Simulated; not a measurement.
# Y_Sn (−1) in a 72-atom cell of SnO2 (P4_2/mnm)

Wanted: the geometry of Y_Sn at charge −1 in SnO2 (P4_2/mnm), and the states that it brings. We take a cell of 72 host atoms with 1 Sn taken out and 1 Y put in.

Main program and level: unnamed code; plane-wave PAW DFT, r2SCAN; relaxation and single points of a defect supercell at fixed charge in a uniform background.

**1. Starting point**

The cell holds 72 atoms: 23 Sn, 48 O and 1 Y. Cell: a = 9.516 Å, b = 9.516 Å, c = 9.602 Å, α = 90.0°, β = 90.0°, γ = 90.0°. It derives from SnO2 (space group P4_2/mnm). Nearest the centre at fractional (0.500, 0.500, 0.667): Y68 at 0.00 Å, O71 at 2.06 Å, O18 at 2.06 Å, O28 at 2.07 Å, O45 at 2.07 Å, O34 at 2.07 Å, O51 at 2.07 Å, Sn62 at 3.20 Å. The cell carries charge −1.

As a file:

```xyz
72
Lattice="9.5155 0.0000 0.0000 0.0000 9.5155 0.0000 0.0000 0.0000 9.6020" Properties=species:S:1:pos:R:3 pbc="T T T"
Sn    2.3789    2.3789    1.6003
Sn    0.0000    0.0000    0.0000
O     0.9233    3.8345    1.6003
O     3.8345    0.9233    1.6003
O     1.4556    1.4556    0.0000
O     3.3022    3.3022    0.0000
Sn    2.3789    2.3789    4.8010
Sn    0.0000    0.0000    3.2007
O     0.9233    3.8345    4.8010
O     3.8345    0.9233    4.8010
O     1.4556    1.4556    3.2007
O     3.3022    3.3022    3.2007
Sn    2.3789    2.3789    8.0017
Sn    0.0000    0.0000    6.4014
O     0.9233    3.8345    8.0017
O     3.8345    0.9233    8.0017
O     1.4556    1.4556    6.4014
O     3.3022    3.3022    6.4014
Sn    2.3789    7.1366    1.6003
Sn    0.0000    4.7578    0.0000
O     0.9233    8.5922    1.6003
O     3.8345    5.6810    1.6003
O     1.4556    6.2134    0.0000
O     3.3022    8.0599    0.0000
Sn    2.3789    7.1366    4.8010
Sn    0.0000    4.7578    3.2007
O     0.9233    8.5922    4.8010
O     3.8345    5.6810    4.8010
O     1.4556    6.2134    3.2007
O     3.3022    8.0599    3.2007
Sn    2.3789    7.1366    8.0017
Sn    0.0000    4.7578    6.4014
O     0.9233    8.5922    8.0017
O     3.8345    5.6810    8.0017
O     1.4556    6.2134    6.4014
O     3.3022    8.0599    6.4014
Sn    7.1366    2.3789    1.6003
Sn    4.7578    0.0000    0.0000
O     5.6810    3.8345    1.6003
O     8.5922    0.9233    1.6003
O     6.2134    1.4556    0.0000
O     8.0599    3.3022    0.0000
Sn    7.1366    2.3789    4.8010
Sn    4.7578    0.0000    3.2007
O     5.6810    3.8345    4.8010
O     8.5922    0.9233    4.8010
O     6.2134    1.4556    3.2007
O     8.0599    3.3022    3.2007
Sn    7.1366    2.3789    8.0017
Sn    4.7578    0.0000    6.4014
O     5.6810    3.8345    8.0017
O     8.5922    0.9233    8.0017
O     6.2134    1.4556    6.4014
O     8.0599    3.3022    6.4014
Sn    7.1366    7.1366    1.6003
Sn    4.7578    4.7578    0.0000
O     5.6810    8.5922    1.6003
O     8.5922    5.6810    1.6003
O     6.2134    6.2134    0.0000
O     8.0599    8.0599    0.0000
Sn    7.1366    7.1366    4.8010
Sn    4.7578    4.7578    3.2007
O     5.6810    8.5922    4.8010
O     8.5922    5.6810    4.8010
O     6.2134    6.2134    3.2007
O     8.0599    8.0599    3.2007
Sn    7.1366    7.1366    8.0017
Y     4.7578    4.7578    6.4014
O     5.6810    8.5922    8.0017
O     8.5922    5.6810    8.0017
O     6.2134    6.2134    6.4014
O     8.0599    8.0599    6.4014
```

Screening for the image-charge correction: ε∞ = (4.60, 4.60, 4.91), ε0 = (13.48, 13.48, 10.42), from a response run on this crystal (DFPT, PBEsol) at that run's own cell.

The cell's shortest repeat is 9.5 Å.

**2. Geometry, r2SCAN**

Each atom starts 0.05 Å or so off its site in a random direction: a symmetric start keeps its symmetry, and would miss off-centre moves and Jahn–Teller distortions. Forces are taken at one point at (¼, ¼, ¼). The cell holds 1 electron more than the neutral one, with a uniform background that keeps it neutral on the whole.

Input file qm1.relax/input.yaml:

```yaml
crystal:
  lattice:
    - [4.75775154, 0.0, 0.0]
    - [0.0, 4.75775154, 0.0]
    - [0.0, 0.0, 3.20068146]
  atoms:
    - { symbol: Sn, position: [0.5, 0.5, 0.5] }
    - { symbol: Sn, position: [0.0, 0.0, 0.0] }
    - { symbol: O, position: [0.19405723, 0.80594277, 0.5] }
    - { symbol: O, position: [0.80594277, 0.19405723, 0.5] }
    - { symbol: O, position: [0.30594277, 0.30594277, 0.0] }
    - { symbol: O, position: [0.69405723, 0.69405723, 0.0] }
  supercell: [2, 2, 3]
  defects: [{ substitution: { at: 67, symbol: "Y" } }]
total_charge: -1
basis:
  ecutwfc: 500
  xc_grid: 2
hamiltonian:
  xc: r2scan
  pseudopotentials: { kind: paw, paw: { folder: soft_1 } }
kpoints:
  mp_grid: { grid: [1, 1, 1], shift: [0.25, 0.25, 0.25] }
scf:
  occupations: { method: fixed }
  max_iter: 80
output:
  forces: true
  charged_corrections: { epsilon: [4.6, 4.6, 4.91], static_epsilon: [13.48, 13.48, 10.42] }
relax:
  f_tol: 0.02
  max_steps: 80
  random_displacement: { amplitude: 0.05, seed: 6725 }
checkpoint:
  write: "../qm1.relax.run"
  compress: false
  write_wavefunctions: true
  write_every: 100000
```

Command:

```sh
> dft run input.yaml --threads 4 --pin off --max-ram 15073MiB --backend cpu --events-out ev --progress --plain --runs-dir out
```

Numbers of over 12 decimals in the logs are rounded to 6 here.

Log:

```text
[... repeated set-up lines and file paths are left out, and long positions are rounded to six places ...]
Engine: dft, aarch64-unknown-linux-gnu
Pseudopotentials: kind: paw
Pseudopotential: Sn, paw, valence charge 14, recommended cutoff 500 eV (meta_gga), soft_1/Sn.paw
Pseudopotential: O, paw, valence charge 6, recommended cutoff 500 eV (meta_gga), soft_1/O.paw
Pseudopotential: Y, paw, valence charge 11, recommended cutoff 500 eV (meta_gga), soft_1/Y.paw
Functional definition: r2SCAN
  parameter k0 = 0.174
  parameter k1 = 0.065
  parameter a1 = 4.9479
  exchange = r2scan_x(k0 = k0, k1 = k1, a1 = a1)
  correlation = r2scan_c
Crystal: 72 atoms, lattice volume = 869.415 Å³
Basis set: ecut = 500 eV, 22119 PW (Γ), exchange–correlation on 144×144×144 points (8 copies of the dense FFT grid, shifted against one another)
Bands: 383, of which v1, the nominal top of the filled ones, is band 311 counted from 1 (310 counted from 0)
Symmetry: 1 space group operations
k-points: 1
Non-local potential: Sn, projectors of the file, l = 0: 2, l = 1: 2, l = 2: 2, l = 3: 1
Non-local potential: O, projectors of the file, l = 0: 2, l = 1: 2, l = 2: 1
Non-local potential: Y, projectors of the file, l = 0: 3, l = 1: 2, l = 2: 2, l = 3: 1
PAW form: soft (Blöchl's): semilocal exchange-correlation on the pseudo side does not see the compensation charge
PAW frozen core: Sn, regenerated for the run's functional (the file was generated under x = pbe(κ = 0.804, μ = 0.219515), c = pbe(β = 0.066725))
PAW frozen core: O, regenerated for the run's functional (the file was generated under x = pbe(κ = 0.804, μ = 0.219515), c = pbe(β = 0.066725))
PAW frozen core: Y, regenerated for the run's functional (the file was generated under x = pbe(κ = 0.804, μ = 0.219515), c = pbe(β = 0.066725))
PAW one-centre angular grid: Sn, 590 points (default); XC on 160 Gauss nodes
PAW one-centre angular grid: O, 302 points (default); XC on 160 Gauss nodes
PAW one-centre angular grid: Y, 590 points (default); XC on 160 Gauss nodes
Initial density: superposition of atomic densities (chi_scale 0.1, normalization cell, long waves kept (reshape's long-wave potential 0.12 eV rms))
Initial wavefunctions: pseudopotential atomic-orbital guess
Functional: x = r2scan, c = r2scan; τ floored in thin density (d = 2e-4 eV/Å³)
SCF iter   1: F=—  HF=-170047.771159 eV  |F-HF|=—  |Δ(HF+E_count)|=         —  Δρ=8.26e-2  dr2=5.90e1  dr2_τ=6.63e0  ethr=3.10e-3  ⟨swp⟩=4.0  Hψ=1225  notcnv=0  defer=69
preconditioner: auto → Resta (q_TF=auto, 2.580 Å⁻¹)  ε∞=3.3  [insulator: Δε(μ)=3.127 eV  Ē_g=20.833 eV  n_scr=250 (ndim 8)  ℏωp=31.4 eV  f_vac=0.000  ε∞_Penn≈3.3]
SCF iter   2: F=—  HF=-170040.611272 eV  |F-HF|=—  |Δ(HF+E_count)|=    7.16e0  Δρ=4.10e-2  dr2=9.88e0  dr2_τ=8.25e-1  ethr=3.10e-3  ⟨swp⟩=2.0  Hψ=729  notcnv=0  defer=68
SCF iter   3: F=—  HF=-170041.618476 eV  |F-HF|=—  |Δ(HF+E_count)|=    1.01e0  Δρ=1.32e-2  dr2=1.29e0  dr2_τ=1.15e-1  ethr=1.59e-3  ⟨swp⟩=2.0  Hψ=630  notcnv=0  defer=69
SCF iter   4: F=—  HF=-170041.711789 eV  |F-HF|=—  |Δ(HF+E_count)|=   9.33e-2  Δρ=3.37e-3  dr2=7.07e-2  dr2_τ=9.01e-3  ethr=2.07e-4  ⟨swp⟩=2.0  Hψ=564  notcnv=0  defer=69
SCF iter   5: F=—  HF=-170041.731183 eV  |F-HF|=—  |Δ(HF+E_count)|=   1.94e-2  Δρ=1.77e-3  dr2=2.09e-2  dr2_τ=2.71e-3  ethr=1.14e-5  ⟨swp⟩=3.0  Hψ=513  notcnv=0  defer=70
SCF iter   6: F=—  HF=-170041.728190 eV  |F-HF|=—  |Δ(HF+E_count)|=   2.99e-3  Δρ=3.68e-4  dr2=7.79e-4  dr2_τ=8.99e-5  ethr=3.37e-6  ⟨swp⟩=2.0  Hψ=510  notcnv=0  defer=70
SCF iter   7: F=—  HF=-170041.729722 eV  |F-HF|=—  |Δ(HF+E_count)|=   1.53e-3  Δρ=1.15e-4  dr2=8.94e-5  dr2_τ=8.78e-6  ethr=1.25e-7  ⟨swp⟩=2.0  Hψ=694  notcnv=0  defer=68
SCF iter   8: F=—  HF=-170041.729744 eV  |F-HF|=—  |Δ(HF+E_count)|=   2.27e-5  Δρ=6.66e-5  dr2=2.98e-5  dr2_τ=3.98e-6  ethr=1.44e-8  ⟨swp⟩=2.0  Hψ=510  notcnv=0  defer=68
SCF iter   9: F=-170041.729740 eV  HF=-170041.729740 eV  |F-HF|=2.36e-7  |Δ(HF+E_count)|=   4.49e-6  Δρ=1.19e-5  dr2=9.00e-7  dr2_τ=7.25e-8  ethr=1.61e-9  ⟨swp⟩=4.0  Hψ=1151  notcnv=0
SCF 1 converged in 9 iterations: F = -170041.729740 eV  dr2 = 9.00e-7
  greatest PAW one-centre occupation: 0.997 electrons in one spin orbital (limit 2), on the Y atom at site 67 (counted from 0), in its partial waves of l = 0
relax step   1: F+E_penalty+E_count = -170041.72974010 eV  Δ(F+E_penalty+E_count) = +0.000e0 eV  max|allowed force component| = 4.249e0 eV/Å  Δτ_max = 0.0000 Å  (9 SCF iters, dr2 threshold 1.00e-5 eV, accepted)
[... the SCF cycles and remarks between the steps are left out from here to the last step ...]
relax step   2: F+E_penalty+E_count = -170044.97969075 eV  Δ(F+E_penalty+E_count) = -3.250e0 eV  max|allowed force component| = 6.603e-1 eV/Å  Δτ_max = 0.1964 Å  (7 SCF iters, dr2 threshold 1.00e-4 eV, accepted)
relax step   3: F+E_penalty+E_count = -170045.27668678 eV  Δ(F+E_penalty+E_count) = -2.970e-1 eV  max|allowed force component| = 7.695e-2 eV/Å  Δτ_max = 0.0692 Å  (6 SCF iters, dr2 threshold 2.73e-5 eV, accepted)
SCF iter   1: F=—  HF=-170045.274952 eV  |F-HF|=—  |Δ(HF+E_count)|=         —  Δρ=8.93e-4  dr2=3.41e-3  dr2_τ=4.28e-2  ethr=5.75e-6  ⟨swp⟩=5.0  Hψ=857  notcnv=0  defer=70
SCF iter   2: F=—  HF=-170045.279277 eV  |F-HF|=—  |Δ(HF+E_count)|=   4.33e-3  Δρ=4.30e-4  dr2=7.87e-4  dr2_τ=6.84e-5  ethr=5.48e-7  ⟨swp⟩=2.0  Hψ=728  notcnv=0  defer=70
SCF iter   3: F=—  HF=-170045.279360 eV  |F-HF|=—  |Δ(HF+E_count)|=   8.28e-5  Δρ=1.43e-4  dr2=1.25e-4  dr2_τ=1.85e-5  ethr=1.26e-7  ⟨swp⟩=2.0  Hψ=608  notcnv=0  defer=70
SCF iter   4: F=—  HF=-170045.279354 eV  |F-HF|=—  |Δ(HF+E_count)|=   6.21e-6  Δρ=5.50e-5  dr2=1.89e-5  dr2_τ=2.72e-6  ethr=2.01e-8  ⟨swp⟩=2.0  Hψ=508  notcnv=0  defer=68
SCF iter   5: F=—  HF=-170045.280465 eV  |F-HF|=—  |Δ(HF+E_count)|=   1.11e-3  Δρ=1.37e-5  dr2=1.45e-6  dr2_τ=1.60e-7  ethr=3.05e-9  ⟨swp⟩=2.0  Hψ=508  notcnv=0  defer=68
SCF iter   6: F=—  HF=-170045.280465 eV  |F-HF|=—  |Δ(HF+E_count)|=   5.38e-7  Δρ=6.94e-6  dr2=2.93e-7  dr2_τ=3.91e-8  ethr=2.32e-10  ⟨swp⟩=2.0  Hψ=616  notcnv=0  defer=68
SCF iter   7: F=-170045.280465 eV  HF=-170045.280465 eV  |F-HF|=3.09e-9  |Δ(HF+E_count)|=   2.82e-8  Δρ=2.61e-6  dr2=4.21e-8  dr2_τ=4.49e-9  ethr=1.61e-11  ⟨swp⟩=4.0  Hψ=1152  notcnv=0
SCF 4 converged in 7 iterations: F = -170045.280465 eV  dr2 = 4.21e-8
relax step   4: F+E_penalty+E_count = -170045.28046534 eV  Δ(F+E_penalty+E_count) = -3.779e-3 eV  max|allowed force component| = 1.627e-2 eV/Å  Δτ_max = 0.0139 Å  (7 SCF iters, accepted)
NSCF: frozen V_eff on 1 k-points
the band table was solved once a step of the walk had ended and its energy, with any forces and stress, was formed, with the checks that follow a solve (1685 applications of the Hamiltonian). They found nothing against the state; [...]
iter 1 solved again at ethr=6.77e-12 eV; its pass at ethr=3.10e-3 eV (dr2=4.21e-8 eV) is discarded
SCF iter   1: F=—  HF=-170045.280465 eV  |F-HF|=—  |Δ(HF+E_count)|=         —  Δρ=2.61e-6  dr2=4.21e-8  dr2_τ=4.49e-9  ethr=6.77e-12  ⟨swp⟩=1.0  Hψ=1065  notcnv=0
SCF iter   2: F=-170045.280465 eV  HF=-170045.280465 eV  |F-HF|=4.83e-9  |Δ(HF+E_count)|=   1.04e-8  Δρ=1.30e-6  dr2=1.05e-8  dr2_τ=9.28e-10  ethr=6.77e-12  ⟨swp⟩=4.0  Hψ=914  notcnv=0
SCF 5 converged in 2 iterations: F = -170045.280465 eV  dr2 = 1.05e-8
NSCF: frozen V_eff on 1 k-points
the band table was solved once a step of the walk had ended and its energy, with any forces and stress, was formed, with the checks that follow a solve (1211 applications of the Hamiltonian). They found nothing against the state; [...]
SCF converged after 2 iterations
Free energy (F): -170045.280465 eV
Harris-Foulkes:  -170045.280465 eV  (|F-HF|=4.83e-9)
Internal energy: -170045.280465 eV  (E = F + TS)
E sigma→0 (E₀):  -170045.280465 eV
Fermi energy:    8.818284 eV
--- Per-component energies (eV) ---
  E_band       = -1925.258529
  E_kinetic    = 12435.806807
  E_local      = -38097.969661  (includes V_loc(G=0)·N_el)
  E_nonlocal   = 5860.845897
  E_hartree    = 17281.238099
  E_xc         = -6231.261820
  E_vxc        = -7081.399307  (∫ρ·V_xc dr)
  E_paw        = -111958.376291  (= ΣΔE_a)
  E_vpaw       = -10047.191544  (= ΣTr[D̂ρ^β])
  E_aug_tail   = 0.014910  (compensation charges beyond the density's cutoff)
  E_vtau       = 442.158052  (kinetic-family band-sum trace: ∫τ·v_τ [+ j·A + Jᵃ·Aᵃ] dr)
  E_ewald      = -49350.803668
  E_core_change = 15.225261  (= ΣΔE_core)
  E_smearing   = -0.000000  (= −TS)
  E_closure    = -0.000000  (closes the sum)
  E_deformation_potential = -17.761187  (in the stress; not in F)
  Σ components = -170045.280465   (vs F -170045.280465, Δ=0.00e0)
--- Forces (eV/Å), atoms counted from 1 ---
  atom   1  Sn    -0.00066262    -0.00204393     0.00052934
  atom   2  Sn    -0.00035664     0.00016820     0.00068817
  [... 15 atoms left out ...]
  atom  18  O     -0.00155958    -0.00052135     0.00063839
  [... 9 atoms left out ...]
  atom  28  O      0.00241979    -0.00078021     0.00245548
  [... 5 atoms left out ...]
  atom  34  O      0.00190398    -0.00260429    -0.00316931
  [... 10 atoms left out ...]
  atom  45  O     -0.00230903     0.00297241     0.00297150
  [... 5 atoms left out ...]
  atom  51  O     -0.00234242     0.00037901    -0.00297615
  [... 1 atom left out ...]
  atom  53  O      0.00165717    -0.00219460    -0.00139036
  [... 2 atoms left out ...]
  atom  56  Sn    -0.00023159    -0.00157499     0.01626305
  [... 5 atoms left out ...]
  atom  62  Sn     0.00002127    -0.00035077    -0.01624308
  [... 5 atoms left out ...]
  atom  68  Y     -0.00085585     0.00013292    -0.00086123
  [... 2 atoms left out ...]
  atom  71  O      0.00153473     0.00101807    -0.00059504
  [... 1 atom left out ...]
  max |Σ_I F_I| component: 2.05e-3 eV/Å
--- Charged-cell corrections in eV (Makov–Payne, q = -1.000 e, ε = [13.480, 13.480, 10.420]) ---
  F (periodic)     = -170045.280465  (uncorrected; the corrections below are reported, never added to it)
  E_corr1          = +0.171879  (monopole, q²α_M/2ε̄L, of the cell on which ε is isotropic)
  F Makov-Payne    = -170045.108586  (F + E_corr1; no measured alignment; for a localised charge, not one spread in a band: unchecked)
  no potential alignment in this run, which stands beside a crystal: run the host's input off dft write-host-input, and read the two finished runs by dft place-levels (neither reads a slab, a wire or a sheet, whose cell leaves a vacuum)
--- Band table (eV) ---
  k-point 0: bands = ["-31.3415", "-12.7474", "-12.7371", "-12.6836", [... 375 left out ...] "20.8173", "20.8599", "20.9122", "20.9631"]
--- Relaxed structure (4 steps of the walk, 4 accepted, 0 SCFs on fresh bases) ---
  F+E_penalty+E_count = -170045.28046534 eV   max|allowed force component| = 1.627e-2 eV/Å
  atoms:
    - { symbol: Sn, position: [0.250838, 0.250101, 0.166432] }
    - { symbol: Sn, position: [0.000187, -0.000537, 0.000188] }
    [... 15 atoms left out ...]
    - { symbol: O, position: [0.338196, 0.337432, 0.666407] }
    [... 9 atoms left out ...]
    - { symbol: O, position: [0.398418, 0.601277, 0.485754] }
    [... 5 atoms left out ...]
    - { symbol: O, position: [0.398340, 0.601223, 0.847100] }
    [... 10 atoms left out ...]
    - { symbol: O, position: [0.602049, 0.397704, 0.485727] }
    [... 5 atoms left out ...]
    - { symbol: O, position: [0.601988, 0.397670, 0.847136] }
    [... 1 atom left out ...]
    - { symbol: O, position: [0.652222, 0.153809, 0.666450] }
    [... 2 atoms left out ...]
    - { symbol: Sn, position: [0.500171, 0.499484, 0.001346] }
    [... 5 atoms left out ...]
    - { symbol: Sn, position: [0.500189, 0.499466, 0.331508] }
    [... 5 atoms left out ...]
    - { symbol: Y, position: [0.500211, 0.499434, 0.666432] }
    [... 2 atoms left out ...]
    - { symbol: O, position: [0.662176, 0.661473, 0.666424] }
    [... 1 atom left out ...]
```

It took 3 min on 4 threads of Arm Neoverse V1, shared host; peak memory 2.8 GiB.

Step by step:

```csv
step,energy less that of the first step (eV),largest force component (eV/Å)
1,0.0000,4.2488
2,-3.2500,0.6603
3,-3.5469,0.0769
4,-3.5507,0.0163
```

The atoms that moved most (Å, from the sites as typed, ahead of the random displacement, the mean shift of all atoms taken out):

```csv
atom,dx,dy,dz,length
O51,0.045,-0.045,0.135,0.149
O45,0.046,-0.045,-0.135,0.149
O34,-0.046,0.045,0.135,0.149
O28,-0.045,0.046,-0.134,0.149
O18,-0.086,-0.086,0.000,0.122
O71,0.086,0.086,0.000,0.122
O48,0.045,-0.031,-0.018,0.058
O30,-0.031,0.045,-0.018,0.058
```

The largest force component ends at 0.0163 eV/Å, within the tolerance of 0.02 eV/Å. The energy fell by 3.55 eV, counted from the randomly displaced start.

Neighbours of Y68 at the end:

```csv
atom,distance (Å)
O71,2.180
O18,2.180
O51,2.210
O45,2.211
O28,2.211
O34,2.211
Sn56,3.216
Sn62,3.216
```

(Part 1 of 2 ends here.)

[Logs are printed without paths, hosts, clocks, repeated set-up lines and the standing remarks that a program may print on its own settings, such as how far it seeks lower states.]

[Hosts, paths, dates, database ids (printed as entryN), source tags and the programs' standing remarks are cut or masked in the printed files.]

[A defect's name tells the site on which it was built; relaxed atoms can leave that site.]

[For some hosts the program warned that the k-mesh of the response run may be too coarse for force constants and the static dielectric constant; such warnings are not shown here.]
